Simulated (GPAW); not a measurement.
Computed results, one entry a study. Some values are withheld and marked by numbers in brackets.

### Angle-resolved view of monolayer T-CdBr2

The cell holds 3 atoms: 2 Br and 1 Cd. Its edges and angles: a = 3.950 Å, b = 3.950 Å, c = 18.112 Å, α = 90.0°, β = 90.0°, γ = 120.0°. It derives from CdBr2. How the cell was made: sheets cut from a layered crystal; 1 sheet.; then relaxed. Regions: L1, 1 atom (1 Br); L2, 1 atom (1 Cd); L3, 1 atom (1 Br). Vacuum lies along c.

```xyz
3
Lattice="3.9500 0.0000 0.0000 -1.9750 3.4208 0.0000 0.0000 0.0000 18.1117" Properties=species:S:1:pos:R:3
Br    0.0000    2.2805   10.6177
Cd    1.9750    1.1403    9.0558
Br    0.0000    0.0000    7.4940
```

```yaml
method: DFT, PBEsol, PAW datasets of GPAW, plane waves, scalar-relativistic
program: GPAW 26.7.0
settings_of_one_run: cutoff 420 eV, 12×12×1 k-mesh, Fermi-Dirac occupations, smearing width 0.02 eV, gpaw pw, DOS method Gaussian, spectral half width 0.08 eV, supercell matrix ([1, 0, 0], [0, 1, 0], [0, 0, 1]), primitive lattice ([3.95, 0.0, 0.0], [-1.975, 3.4208, 0.0], [0.0, 0.0, 18.111667]) Å, weights of the smooth orbitals' Fourier coefficients, renormalised
cost: 3 runs, 56 s in all on 4 MPI ranks of Intel Xeon 6975P-C (Granite Rapids), shared host (the runs of this entry)
notes: Spin–orbit coupling is left out, which matters for the heavy atoms here. The affinity uses the Kohn–Sham gap, which is too small, so the true affinity is lower and the true ionisation potential usually higher.
ionisation_potential: [2]
electron_affinity_kohn_sham: [1]
```

Fill in the bracketed values.

[1] electron affinity (Kohn–Sham) (CdBr2): 3.82 eV. The valence top of monolayer T-CdBr2 lies 7.15 eV below the vacuum and the lowest empty level 3.82 eV.
[2] ionisation potential (CdBr2): 7.15 eV. The valence top of monolayer T-CdBr2 lies 7.15 eV below the vacuum and the lowest empty level 3.82 eV.

[Logs are printed without paths, hosts, clocks, repeated set-up lines and the standing remarks that a program may print on its own settings, such as how far it seeks lower states.]

[Hosts, paths, dates, database ids (printed as entryN), source tags and the programs' standing remarks are cut or masked in the printed files.]

[Maps of the electrostatic potential energy from the unnamed code leave out the sawtooth potential of an applied field or a dipole correction, so their vacuum need not be flat; work functions include it.]
